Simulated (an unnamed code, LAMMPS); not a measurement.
# Glassy 45P2O5-55ZnO (mol %) (85 atoms), the geometry as built

85 atoms (18 P, 11 Zn, 56 O) placed at random at 3.06 g/cm³, melted at 4000 K for 10 ps at fixed volume with the Morse and Coulomb pair potential with partial charges (Pedone, Malavasi, Menziani, Cormack and Segre, J. Phys. Chem. B 110, 11780 (2006)). Quenched from 4000 K to 300 K at 500 K/ps and fixed volume, held 10 ps at zero pressure, then minimised at fixed cell.

This is the geometry as built. Method: Kohn-Sham DFT, B3LYP, PAW (set soft_2), plane waves (unnamed code); cutoff 420 eV, Γ point, fermi-dirac smearing of 0.025 eV; density 3.07 g/cm³.

Cell vectors (Å):

```
10.556 0.000 0.000
0.000 10.556 0.000
0.000 0.000 10.556
```

Positions (Å):

```
1 P 7.783 0.399 9.170
2 P 7.405 9.277 3.650
3 P 1.900 1.022 9.933
4 P 6.874 2.597 2.611
5 P 4.089 1.545 3.532
6 P 1.878 4.624 8.497
7 P 2.191 7.673 9.019
8 P 7.913 6.630 9.666
9 P 9.139 10.087 1.194
10 P 3.545 9.314 2.427
11 P 8.656 10.039 6.348
12 P 0.406 1.918 1.870
13 P 3.823 0.987 6.434
14 P 10.065 4.837 5.446
15 P 4.383 7.090 4.289
16 P 5.705 3.282 7.312
17 P 3.564 4.397 0.475
18 P 0.952 8.116 1.242
19 Zn 0.791 5.008 2.465
20 Zn 4.595 9.899 9.119
21 Zn 5.492 7.050 1.150
22 Zn 0.547 1.803 6.830
23 Zn 9.242 3.581 9.347
24 Zn 8.491 2.371 5.446
25 Zn 2.532 4.312 4.989
26 Zn 5.630 6.633 7.193
27 Zn 5.486 1.989 10.386
28 Zn 10.167 7.455 7.571
29 Zn 7.381 5.839 3.481
30 O 8.497 1.726 9.131
31 O 10.445 3.314 1.888
32 O 6.872 4.097 2.648
33 O 10.227 8.997 1.213
34 O 1.456 1.764 0.703
35 O 9.359 8.747 6.451
36 O 7.716 7.814 3.679
37 O 3.371 6.038 4.636
38 O 9.487 0.726 6.160
39 O 2.167 6.161 8.606
40 O 4.297 3.147 0.878
41 O 6.000 9.663 3.347
42 O 7.314 7.182 0.402
43 O 4.552 2.305 6.856
44 O 2.211 4.146 7.113
45 O 2.338 1.111 6.436
46 O 3.630 0.300 2.683
47 O 9.235 7.319 9.332
48 O 5.418 4.708 6.936
49 O 4.218 0.889 4.937
50 O 5.775 3.102 8.803
51 O 8.462 10.189 10.373
52 O 2.432 4.720 1.417
53 O 5.499 2.024 3.137
54 O 7.800 9.899 5.041
55 O 1.284 8.332 8.039
56 O 8.166 5.138 9.722
57 O 3.693 8.368 3.654
58 O 0.485 4.348 8.990
59 O 0.589 6.906 2.043
60 O 0.921 1.339 3.132
61 O 9.873 0.872 1.404
62 O 6.309 0.342 9.476
63 O 10.010 3.435 6.080
64 O 7.007 1.970 1.240
65 O 1.134 1.645 8.804
66 O 7.903 2.072 3.604
67 O 4.404 8.818 1.300
68 O 6.921 2.735 6.578
69 O 3.585 8.215 9.035
70 O 0.654 4.788 4.437
71 O 4.436 5.617 0.324
72 O 2.867 4.130 9.623
73 O 1.418 10.181 10.198
74 O 5.274 6.611 3.149
75 O 3.401 0.952 9.769
76 O 6.940 6.966 8.537
77 O 8.739 5.063 4.742
78 O 2.080 8.926 1.976
79 O 7.981 10.305 7.753
80 O 8.264 9.827 2.434
81 O 1.575 7.633 10.465
82 O 10.303 5.858 6.525
83 O 3.287 2.781 3.828
84 O 5.181 7.460 5.512
85 O 4.412 10.438 7.239
```

Predict the forces and charges.

Columns: atom, q, fx, fy, fz (forces in eV/Å, q the Löwdin charge in e).

```
1 2.35 0.389 3.648 -0.977
2 2.31 -4.402 -2.913 -0.196
3 2.28 -1.816 -3.502 -0.602
4 2.30 2.526 0.766 -0.077
5 2.36 0.528 3.567 2.993
6 2.32 -0.567 -1.083 0.933
7 2.33 -0.132 1.211 -2.093
8 2.29 0.604 -0.318 -1.178
9 2.43 1.690 2.428 1.288
10 2.36 1.416 -3.101 -1.913
11 2.34 2.878 -1.662 -0.257
12 2.28 3.004 -0.212 2.112
13 2.34 -0.753 0.693 1.878
14 2.29 -1.652 2.008 0.913
15 2.32 1.239 -2.722 0.387
16 2.30 1.982 -0.145 1.004
17 2.30 -0.323 1.149 1.570
18 2.38 1.588 -1.983 0.384
19 1.57 0.606 -0.654 -0.778
20 1.57 -1.666 0.361 -0.351
21 1.55 -0.142 -0.766 -0.274
22 1.57 1.300 0.069 1.011
23 1.57 -0.107 1.066 0.043
24 1.55 -1.487 0.821 -0.782
25 1.58 0.344 0.266 0.453
26 1.56 0.732 -0.789 0.251
27 1.55 -0.441 1.679 0.198
28 1.57 -0.323 -0.634 0.791
29 1.56 -0.162 -0.462 0.388
30 -0.92 -0.409 -0.703 0.072
31 -0.94 -0.813 0.376 -0.675
32 -0.96 -0.493 0.999 -0.071
33 -0.72 -0.820 -0.102 -0.513
34 -0.80 0.422 1.855 0.827
35 -0.92 -0.432 0.701 -0.302
36 -0.94 0.852 0.067 0.138
37 -0.97 -0.832 0.237 -0.156
38 -0.98 0.159 0.749 -0.332
39 -0.79 0.654 0.954 -0.058
40 -0.96 0.189 -0.593 -0.325
41 -0.89 1.755 0.310 0.503
42 -1.01 -0.687 0.323 1.435
43 -0.81 -1.798 0.213 -0.774
44 -0.93 0.198 0.085 0.036
45 -0.95 -0.122 0.230 -0.324
46 -0.71 -0.709 -0.376 -0.628
47 -1.02 0.570 0.739 0.021
48 -0.99 -0.707 0.453 -0.589
49 -0.78 1.415 -1.894 -1.381
50 -0.99 0.140 -0.107 0.238
51 -0.72 0.537 -2.176 1.197
52 -1.02 -0.739 0.034 0.702
53 -0.76 -2.555 -1.558 0.626
54 -0.76 -0.331 1.578 0.925
55 -0.92 -0.104 -0.060 0.157
56 -1.00 0.195 -1.883 0.340
57 -0.76 -1.579 2.388 0.482
58 -0.95 -0.384 -0.007 -0.107
59 -0.91 -0.104 1.398 -0.486
60 -0.92 -0.179 0.315 -0.337
61 -0.76 -3.205 -1.999 -1.460
62 -0.94 0.099 -0.780 0.003
63 -1.03 0.165 -2.238 0.834
64 -0.98 -0.283 -0.106 -0.378
65 -0.99 -0.680 1.154 -1.111
66 -0.99 0.068 -0.586 0.282
67 -0.91 -0.141 1.012 0.327
68 -1.02 0.482 -0.175 -0.205
69 -0.94 0.642 -0.462 0.352
70 -1.02 1.849 -0.054 -1.231
71 -1.00 0.641 0.684 -0.470
72 -0.79 0.108 -0.960 -1.619
73 -1.00 -0.278 -0.404 0.118
74 -0.99 1.106 -0.221 -0.530
75 -1.00 2.222 0.531 0.191
76 -1.04 -1.637 0.532 -1.506
77 -1.00 -0.358 0.046 -0.689
78 -0.75 -1.063 1.192 0.751
79 -0.76 -1.468 -0.944 0.754
80 -0.73 1.963 1.298 -2.465
81 -0.74 -0.921 -0.132 1.494
82 -0.99 0.369 -0.137 -0.207
83 -0.88 -0.288 -0.821 -1.013
84 -0.96 0.170 0.703 0.681
85 -0.95 0.294 -0.465 -0.660
```

The quench rate of 500 K/ps is many orders above laboratory rates, so the cell is likely richer in defects and strain than a real sample. The network of bonds at the start is that of the classical potential that made the cell, and needn't be the one that DFT or experiment would give. Only the Γ point is sampled, in a cell whose shortest periodic width is 11 Å. The Löwdin charges lack the electrons that the projection spills, 0.096 e an atom on average.

The r.m.s. force component is 1.17 eV/Å; the longest force, 5.28 eV/Å, acts on P2.

Run time: 4.2 min on 4 threads of Arm Neoverse V2, shared host (unnamed code, SCF and DOS, B3LYP, Zn11P18O56, 85 atoms, k-mesh 1×1×1, cutoff 420 eV).

[Logs are printed without paths, hosts, clocks, repeated set-up lines and the standing remarks that a program may print on its own settings, such as how far it seeks lower states.]

[Hosts, paths, dates, database ids (printed as entryN), source tags and the programs' standing remarks are cut or masked in the printed files.]
